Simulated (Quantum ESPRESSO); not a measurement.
# Simulated XPS, UPS and emission spectra of RbNO3, part 12 of 16

What would valence photoemission of RbNO3 look like, and what sets its shape?

Quantum ESPRESSO 7.5; DFT, PBEsol, plane waves, ultrasoft GBRV pseudopotentials, scalar-relativistic (the session's first sound run).

So far. Step 9 (With spin–orbit coupling: bands): On this path the gap is direct, 2.99 eV, with the valence top at T and the conduction bottom at T. Step 10 (With LDA: self-consistent run): At this level the gap is 2.93 eV on the k-mesh of the self-consistent run, which can miss the band edges.

## (13) With LDA: bands

Level of this step: DFT, LDA, plane waves, ultrasoft GBRV pseudopotentials, scalar-relativistic (Quantum ESPRESSO).

The bands are solved at chosen points on the fixed potential.

bands.in

```
&control
  calculation = 'bands'
  prefix = 'pes'
  outdir = './tmp'
  pseudo_dir = './pp'
  verbosity = 'high'
/
&system
  ibrav = 0
  nat = 5
  ntyp = 3
  ecutwfc = 40.0
  ecutrho = 200.0
  occupations = 'smearing'
  nbnd = 30
  smearing = 'fd'
  degauss = 0.00147
/
&electrons
  conv_thr = 3e-08
  mixing_beta = 0.5
  electron_maxstep = 120
  diago_full_acc = .true.
/
ATOMIC_SPECIES
Rb 85.4678 rb_lda_v1.uspp.F.UPF
O 15.9990 o_lda_v1.2.uspp.F.UPF
N 14.0070 n_lda_v1.2.uspp.F.UPF
CELL_PARAMETERS angstrom
 2.819723648 1.627968207 3.460266345
 -2.819723648 1.627968207 3.460266345
 0.000000000 -3.255936414 3.460266345
ATOMIC_POSITIONS crystal
Rb 0.505086000 0.505086000 0.505086000
O 0.095100000 0.095100000 0.705558000
O 0.705558000 0.095100000 0.095100000
O 0.095100000 0.705558000 0.095100000
N 0.966257000 0.966257000 0.966257000
K_POINTS crystal
87
 0.00000000 0.00000000 0.00000000 1
 0.04166667 0.04166667 0.04166667 1
 0.08333333 0.08333333 0.08333333 1
 0.12500000 0.12500000 0.12500000 1
 0.16666667 0.16666667 0.16666667 1
 0.20833333 0.20833333 0.20833333 1
 ! [... 79 more points ...]
 0.04166667 0.00000000 0.04166667 1
 0.00000000 0.00000000 0.00000000 1
```

Run with:

```sh
OMP_NUM_THREADS=1 mpirun -n 4 pw.x -nk 4 -in bands.in > bands.out
```

Output:

```text
[banner, memory and clock lines left out]
Program PWSCF v.7.5 starts

          URL

     Atomic positions and unit cell read from directory:
     ./tmp/pes.save/

     Message from routine setup:
     using ibrav=0 with symmetry is DISCOURAGED, use correct ibrav instead

     G-vector sticks info

     bravais-lattice index     =            0
     lattice parameter (alat)  =       8.9786  a.u.
     unit-cell volume          =     643.1464 (a.u.)^3
     number of atoms/cell      =            5
     number of atomic types    =            3
     number of electrons       =        32.00
     number of Kohn-Sham states=           30
     kinetic-energy cutoff     =      40.0000  Ry
     charge density cutoff     =     200.0000  Ry
     Exchange-correlation= SLA  PZ   NOGX NOGC
                           (   1   1   0   0   0   0   0)

     celldm(1)=   8.978599  celldm(2)=   0.000000  celldm(3)=   0.000000
     celldm(4)=   0.000000  celldm(5)=   0.000000  celldm(6)=   0.000000

     crystal axes: (cart. coord. in units of alat)
               a(1) = (   0.593467   0.342639   0.728282 )
               a(2) = (  -0.593467   0.342639   0.728282 )
               a(3) = (   0.000000  -0.685277   0.728282 )

     reciprocal axes: (cart. coord. in units 2 pi/alat)
               b(1) = (  0.842506  0.486421  0.457698 )
               b(2) = ( -0.842506  0.486421  0.457698 )
               b(3) = (  0.000000 -0.972842  0.457698 )

     PseudoPot. # 1 for Rb read from file:
     ./pp/rb_lda_v1.uspp.F.UPF
     Pseudo is Ultrasoft + core correction, Zval =  9.0
     Generated by new atomic code, or converted to UPF format
     Using radial grid of  881 points,  6 beta functions with:
                l(1) =   0
                l(2) =   0
                l(3) =   1
                l(4) =   1
                l(5) =   2
                l(6) =   2
     Q(r) pseudized with  8 coefficients,  rinner =    1.900   1.900   1.900
                                                       1.900   1.900

     PseudoPot. # 2 for O  read from file:
     ./pp/o_lda_v1.2.uspp.F.UPF
     Pseudo is Ultrasoft + core correction, Zval =  6.0
     Generated by new atomic code, or converted to UPF format
     Using radial grid of  737 points,  5 beta functions with:
                l(1) =   0
                l(2) =   0
                l(3) =   1
                l(4) =   1
                l(5) =   2
     Q(r) pseudized with  8 coefficients,  rinner =    0.900   0.900   0.900
                                                       0.900   0.900

     PseudoPot. # 3 for N  read from file:
     ./pp/n_lda_v1.2.uspp.F.UPF
     Pseudo is Ultrasoft + core correction, Zval =  5.0
     Generated by new atomic code, or converted to UPF format
     Using radial grid of  729 points,  4 beta functions with:
                l(1) =   0
                l(2) =   0
                l(3) =   1
                l(4) =   1
     Q(r) pseudized with  8 coefficients,  rinner =    0.900   0.900   0.900

     atomic species   valence    mass     pseudopotential
     Rb                9.00    85.46780     Rb( 1.00)
     O                 6.00    15.99900     O ( 1.00)
     N                 5.00    14.00700     N ( 1.00)

      6 Sym. Ops. (no inversion) found

                                    s                        frac. trans.

      isym =  1     identity

 cryst.   s( 1) = (     1          0          0      )
                  (     0          1          0      )
                  (     0          0          1      )

 cart.    s( 1) = (  1.0000000 -0.0000000  0.0000000 )
                  (  0.0000000  1.0000000  0.0000000 )
                  (  0.0000000  0.0000000  1.0000000 )

      isym =  2     120 deg rotation - cryst. axis [0,0,1]

 cryst.   s( 2) = (     0          1          0      )
                  (     0          0          1      )
                  (     1          0          0      )

 cart.    s( 2) = ( -0.5000000 -0.8660254  0.0000000 )
                  (  0.8660254 -0.5000000  0.0000000 )
                  (  0.0000000 -0.0000000  1.0000000 )

      isym =  3     120 deg rotation - cryst. axis [0,0,-1]

 cryst.   s( 3) = (     0          0          1      )
                  (     1          0          0      )
                  (     0          1          0      )

 cart.    s( 3) = ( -0.5000000  0.8660254 -0.0000000 )
                  ( -0.8660254 -0.5000000  0.0000000 )
                  ( -0.0000000  0.0000000  1.0000000 )

      isym =  4     inv. 180 deg rotation - cart. axis [1,0,0]

 cryst.   s( 4) = (     0          1          0      )
                  (     1          0          0      )
                  (     0          0          1      )

 cart.    s( 4) = ( -1.0000000 -0.0000000  0.0000000 )
                  ( -0.0000000  1.0000000  0.0000000 )
                  ( -0.0000000  0.0000000  1.0000000 )

      isym =  5     inv. 180 deg rotation - cryst. axis [0,1,0]

 cryst.   s( 5) = (     1          0          0      )
                  (     0          0          1      )
                  (     0          1          0      )

 cart.    s( 5) = (  0.5000000  0.8660254 -0.0000000 )
                  (  0.8660254 -0.5000000  0.0000000 )
                  (  0.0000000  0.0000000  1.0000000 )

      isym =  6     inv. 180 deg rotation - cryst. axis [1,1,0]

 cryst.   s( 6) = (     0          0          1      )
                  (     0          1          0      )
                  (     1          0          0      )

 cart.    s( 6) = (  0.5000000 -0.8660254  0.0000000 )
                  ( -0.8660254 -0.5000000  0.0000000 )
                  ( -0.0000000 -0.0000000  1.0000000 )

   Cartesian axes

     site n.     atom                  positions (alat units)
         1        Rb     tau(   1) = (   0.0000000  -0.0000000   1.1035358  )
         2        O      tau(   2) = (   0.0000000  -0.4183329   0.6523648  )
         3        O      tau(   3) = (   0.3622869   0.2091664   0.6523648  )
         4        O      tau(   4) = (  -0.3622869   0.2091664   0.6523648  )
         5        N      tau(   5) = (   0.0000000  -0.0000000   2.1111240  )

   Crystallographic axes

     site n.     atom                  positions (cryst. coord.)
         1        Rb     tau(   1) = (  0.5050860  0.5050860  0.5050860  )
         2        O      tau(   2) = (  0.0951000  0.0951000  0.7055580  )
         3        O      tau(   3) = (  0.7055580  0.0951000  0.0951000  )
         4        O      tau(   4) = (  0.0951000  0.7055580  0.0951000  )
         5        N      tau(   5) = (  0.9662570  0.9662570  0.9662570  )

     number of k points=    87  Fermi-Dirac smearing, width (Ry)=  0.0015
                       cart. coord. in units 2pi/alat
[...]
-24.0629 -23.1779 -18.5351 -18.5351  -8.2112  -7.3194  -7.3194  -7.2468
    -6.3641  -5.8318  -5.8318  -0.7574  -0.7574  -0.7100  -0.7100   1.1352
     4.6202   5.5831   9.0385   9.0385   9.4930  10.4418  11.5400  11.5400
    13.2794  13.5923  13.5923  15.1220  15.2175  15.2175

          k = 0.0000 0.0000 0.0572 (  2737 PWs)   bands (ev):

   -24.0623 -23.1782 -18.5353 -18.5353  -8.2195  -7.3236  -7.3236  -7.2380
    -6.3676  -5.8277  -5.8277  -0.7763  -0.7763  -0.6883  -0.6883   1.1361
     4.5912   5.6421   9.0570   9.0570   9.4071  10.5089  11.5238  11.5238
    13.3246  13.5974  13.5974  15.1316  15.2132  15.2132

          k = 0.0000-0.0000 0.1144 (  2737 PWs)   bands (ev):

   -24.0606 -23.1791 -18.5358 -18.5358  -8.2428  -7.3357  -7.3357  -7.2132
    -6.3778  -5.8156  -5.8156  -0.8046  -0.8046  -0.6519  -0.6519   1.1387
     4.5215   5.8011   9.1117   9.1117   9.2114  10.6486  11.4769  11.4769
    13.4455  13.6109  13.6109  15.1684  15.1991  15.1991

          k = 0.0000 0.0000 0.1716 (  2740 PWs)   bands (ev):

   -24.0578 -23.1804 -18.5366 -18.5366  -8.2779  -7.3546  -7.3546  -7.1758
    -6.3939  -5.7969  -5.7969  -0.8296  -0.8296  -0.6138  -0.6138   1.1430
     4.4389   6.0301   8.9858   9.2007   9.2007  10.7842  11.4047  11.4047
    13.5913  13.6266  13.6266  15.1720  15.1720  15.2605

          k =-0.0000-0.0000 0.2288 (  2758 PWs)   bands (ev):

   -24.0542 -23.1821 -18.5377 -18.5377  -8.3204  -7.3786  -7.3786  -7.1307
    -6.4144  -5.7734  -5.7734  -0.8491  -0.8491  -0.5768  -0.5768   1.1485
     4.3601   6.3078   8.7710   9.3200   9.3200  10.8824  11.3160  11.3160
    13.6340  13.6340  13.6729  15.1298  15.1298  15.4473

          k =-0.0000-0.0000 0.2861 (  2764 PWs)   bands (ev):

   -24.0499 -23.1841 -18.5390 -18.5390  -8.3662  -7.4056  -7.4056  -7.0826
[...]
13.6121  13.6174  13.6174  15.0771  15.0771  15.3495

          k = 0.0000 0.0000 0.3433 (  2749 PWs)   bands (ev):

[...]
13.4059  13.5570  13.5570  14.9327  15.0283  15.0283

          k = 0.0000 0.0000 0.4005 (  2764 PWs)   bands (ev):

[...]
13.1101  13.4345  13.4345  14.5703  15.0021  15.0021

          k =-0.0000 0.0000 0.4577 (  2755 PWs)   bands (ev):

[...]
12.7870  13.2440  13.2440  14.2606  15.0101  15.0101

          k = 0.0000-0.0000 0.5149 (  2782 PWs)   bands (ev):

[...]
12.4798  12.9955  12.9955  14.0065  15.0496  15.0496

          k =-0.0000 0.0000 0.5721 (  2779 PWs)   bands (ev):

[...]
12.2191  12.7106  12.7106  13.8186  15.1066  15.1066

          k = 0.0000 0.0000 0.6293 (  2762 PWs)   bands (ev):

[...]
12.0382  12.4226  12.4226  13.7047  15.1592  15.1592

          k = 0.0000 0.0000 0.6865 (  2744 PWs)   bands (ev):

[...]
11.9724  12.2494  12.2494  13.6668  15.1814  15.1814

          k = 0.0261 0.0000 0.6865 (  2746 PWs)   bands (ev):

[...]
12.0324  12.2542  12.2628  13.6656  15.1619  15.1652

          k = 0.0522 0.0000 0.6865 (  2742 PWs)   bands (ev):

[...]
12.1173  12.2666  12.3142  13.6613  15.1088  15.1212

          k = 0.0783 0.0000 0.6865 (  2750 PWs)   bands (ev):

[...]
12.1766  12.2873  12.4142  13.6519  15.0349  15.0588

          k = 0.1043 0.0000 0.6865 (  2754 PWs)   bands (ev):

[...]
k = 0.1304 0.0000 0.6865 (  2754 PWs)   bands (ev):

[...]
k = 0.1565 0.0000 0.6865 (  2764 PWs)   bands (ev):

[...]
k = 0.1826 0.0000 0.6865 (  2766 PWs)   bands (ev):

[...]
k = 0.2087 0.0000 0.6865 (  2766 PWs)   bands (ev):

[...]
k = 0.2348 0.0000 0.6865 (  2764 PWs)   bands (ev):

[...]
k = 0.3130-0.0000 0.6865 (  2768 PWs)   bands (ev):

[...]
k = 0.6860-0.2153 0.2288 (  2768 PWs)   bands (ev):

[...]
k = 0.6639-0.1771 0.2288 (  2762 PWs)   bands (ev):

[...]
k = 0.6419-0.1389 0.2288 (  2760 PWs)   bands (ev):

[...]
k = 0.6198-0.1007 0.2288 (  2760 PWs)   bands (ev):

[...]
k = 0.5977-0.0625 0.2288 (  2752 PWs)   bands (ev):

[...]
k = 0.5757-0.0243 0.2288 (  2754 PWs)   bands (ev):

[...]
k = 0.0702 0.0405 0.0381 (  2738 PWs)   bands (ev):

[...]
k = 0.0351 0.0203 0.0191 (  2722 PWs)   bands (ev):

[...]
k = 0.0000 0.0000 0.0000 (  2725 PWs)   bands (ev):

[...]
k = 0.0572-0.0000 0.0000 (  2731 PWs)   bands (ev):

[...]
k = 0.1143 0.0000-0.0000 (  2731 PWs)   bands (ev):

[...]
k = 0.1715 0.0000 0.0000 (  2731 PWs)   bands (ev):

[...]
k = 0.2287 0.0000-0.0000 (  2743 PWs)   bands (ev):

[...]
k = 0.2858 0.0000-0.0000 (  2747 PWs)   bands (ev):

[...]
k = 0.3430 0.0000 0.0000 (  2755 PWs)   bands (ev):

[...]
k = 0.4002 0.0000 0.0000 (  2749 PWs)   bands (ev):

[...]
k = 0.4573-0.0000-0.0000 (  2747 PWs)   bands (ev):

[...]
k = 0.5145-0.0000 0.0000 (  2739 PWs)   bands (ev):

[...]
k = 0.5717-0.0000 0.0000 (  2739 PWs)   bands (ev):

[...]
k = 0.6288 0.0000-0.0000 (  2740 PWs)   bands (ev):

[...]
k = 0.6860 0.0000 0.0000 (  2742 PWs)   bands (ev):

[...]
k = 0.4995-0.1077 0.4577 (  2742 PWs)   bands (ev):

[...]
k = 0.4930-0.1190 0.4577 (  2740 PWs)   bands (ev):

[...]
k = 0.4865-0.1303 0.4577 (  2738 PWs)   bands (ev):

[...]
k = 0.4799-0.1416 0.4577 (  2738 PWs)   bands (ev):

[...]
k = 0.2808-0.1621 0.3051 (  2726 PWs)   bands (ev):

[...]
k = 0.2457-0.1419 0.2670 (  2722 PWs)   bands (ev):

[...]
12.3703  13.1133  13.8615  14.4755  14.5110  15.4848

          k = 0.2106-0.1216 0.2288 (  2723 PWs)   bands (ev):

[...]
12.4609  13.3006  13.9606  14.3815  14.5906  15.6579

          k = 0.1755-0.1013 0.1907 (  2737 PWs)   bands (ev):

[...]
12.5863  13.4353  13.8514  14.4868  14.7019  15.7941

          k = 0.1404-0.0811 0.1526 (  2731 PWs)   bands (ev):

[...]
12.7724  13.5192  13.6725  14.6483  14.8359  15.8116

          k = 0.1053-0.0608 0.1144 (  2738 PWs)   bands (ev):

[...]
13.0147  13.5099  13.5639  14.7900  14.9745  15.7483

          k = 0.0702-0.0405 0.0763 (  2734 PWs)   bands (ev):

[...]
-6.3783  -5.8205  -5.8197  -0.8202  -0.7685  -0.6838  -0.6711   1.1205
     4.5774   5.7528   8.9767   9.1323   9.4474  10.5338  11.5209  11.5472
    13.2685  13.3954  13.5838  14.9050  15.0973  15.6286

          k = 0.0351-0.0203 0.0381 (  2729 PWs)   bands (ev):

   -24.0622 -23.1785 -18.5354 -18.5352  -8.2166  -7.3250  -7.3216  -7.2356
    -6.3679  -5.8289  -5.8286  -0.7803  -0.7612  -0.7023  -0.6933   1.1314
     4.6075   5.6279   9.0273   9.0622   9.4727  10.4687  11.5349  11.5439
    13.3018  13.5056  13.5908  15.0130  15.1849  15.3980

          k = 0.0000 0.0000 0.0000 (  2725 PWs)   bands (ev):

   -24.0629 -23.1779 -18.5351 -18.5351  -8.2112  -7.3194  -7.3194  -7.2468
    -6.3641  -5.8318  -5.8318  -0.7574  -0.7574  -0.7100  -0.7100   1.1352
     4.6202   5.5831   9.0385   9.0385   9.4930  10.4418  11.5400  11.5400
    13.2794  13.5923  13.5923  15.1220  15.2175  15.2175

     XML data file, pseudopotentials, collected wavefunctions

                                        0.00s GPU  (     719 calls)
```

The job ended after 22 s (4 MPI ranks of Arm Neoverse V1, shared host).

This step gave:

```yaml
gap_on_the_path: 2.929 eV
least_direct_gap_on_the_path: 2.929 eV
valence_top_on_path: 1.00e-4 eV
```

Electronic bands along the path, in eV, zero at the valence-band maximum; v1 is the highest filled band, c1 the lowest empty one:

| point | v4 | v3 | v2 | v1 | c1 | c2 |
| --- | --- | --- | --- | --- | --- | --- |
| Γ | -1.95 | -1.90 | -1.90 | -0.05 | 3.43 | 4.39 |
| halfway | -2.06 | -1.70 | -1.70 | -0.03 | 3.05 | 5.76 |
| T | -2.05 | -1.62 | -1.62 | 0.00 | 2.93 | 6.71 |
| halfway | -2.04 | -1.66 | -1.62 | -0.05 | 3.02 | 6.76 |
| H2 | -2.03 | -1.74 | -1.64 | -0.15 | 3.22 | 6.81 |
| jump to H0 | -2.03 | -1.74 | -1.64 | -0.15 | 3.22 | 6.81 |
| halfway | -2.04 | -1.82 | -1.68 | -0.28 | 3.40 | 6.50 |
| L | -2.10 | -1.76 | -1.71 | -0.29 | 3.37 | 6.28 |
| halfway | -2.05 | -1.81 | -1.80 | -0.17 | 3.38 | 5.16 |
| Γ | -1.95 | -1.90 | -1.90 | -0.05 | 3.43 | 4.39 |
| halfway | -2.00 | -1.84 | -1.76 | -0.24 | 3.43 | 5.48 |
| S0 | -2.03 | -1.83 | -1.65 | -0.23 | 3.37 | 6.53 |
| jump to S2 | -2.03 | -1.83 | -1.65 | -0.23 | 3.37 | 6.53 |
| halfway | -2.00 | -1.85 | -1.65 | -0.21 | 3.36 | 6.54 |
| F | -1.99 | -1.86 | -1.64 | -0.20 | 3.36 | 6.54 |
| halfway | -1.98 | -1.84 | -1.76 | -0.14 | 3.31 | 5.53 |
| Γ | -1.95 | -1.90 | -1.90 | -0.05 | 3.43 | 4.39 |

The electronic bands as a text plot (rows in eV, shown from -8.0 to 4.4 only; labels by their first letter):

```
    4.1 |                                +
    3.6 |+                 +++++++++++++++++++++++++++         ++
    3.1 | +++++++++++++++++                           +++++++++
    2.6 |
    2.1 |
    1.6 |
    1.0 |
    0.5 |
    0.0 |******************        ************     *************
   -0.5 |                  ********            *****
   -1.0 |
   -1.5 |   *************************        ****************
   -2.1 |********************************************************
   -2.6 |                     ****              *
   -3.1 |
   -3.6 |
   -4.1 |
   -4.6 |
   -5.2 |
   -5.7 |
   -6.2 |
   -6.7 |   *************************        ****************
   -7.2 |***              ********************************  *****
   -7.7 |********************************************************
         Γ         T   H|H      L        Γ         S|SF         Γ
```

The two runs compared:

| quantity | this run | base run | difference |
| --- | --- | --- | --- |
| gap on the path (eV) | 2.9285 | 3.0229 | -0.0944 |
| least direct gap on the path (eV) | 2.9285 | 3.0229 | -0.0944 |

The two runs differ clearly in the gap on the path: 2.93 eV against 3.02 eV.

At this level the gap is 2.93 eV on the path.

(Part 12 of 16 ends here.)

[Logs are printed without paths, hosts, clocks, repeated set-up lines and the standing remarks that a program may print on its own settings, such as how far it seeks lower states.]

[Hosts, paths, dates, database ids (printed as entryN), source tags and the programs' standing remarks are cut or masked in the printed files.]

[Maps of the electrostatic potential energy from the unnamed code leave out the sawtooth potential of an applied field or a dipole correction, so their vacuum need not be flat; work functions include it.]

[Peak lists hold at most the 14 tallest peaks of each spectrum; further lines can be left out.]
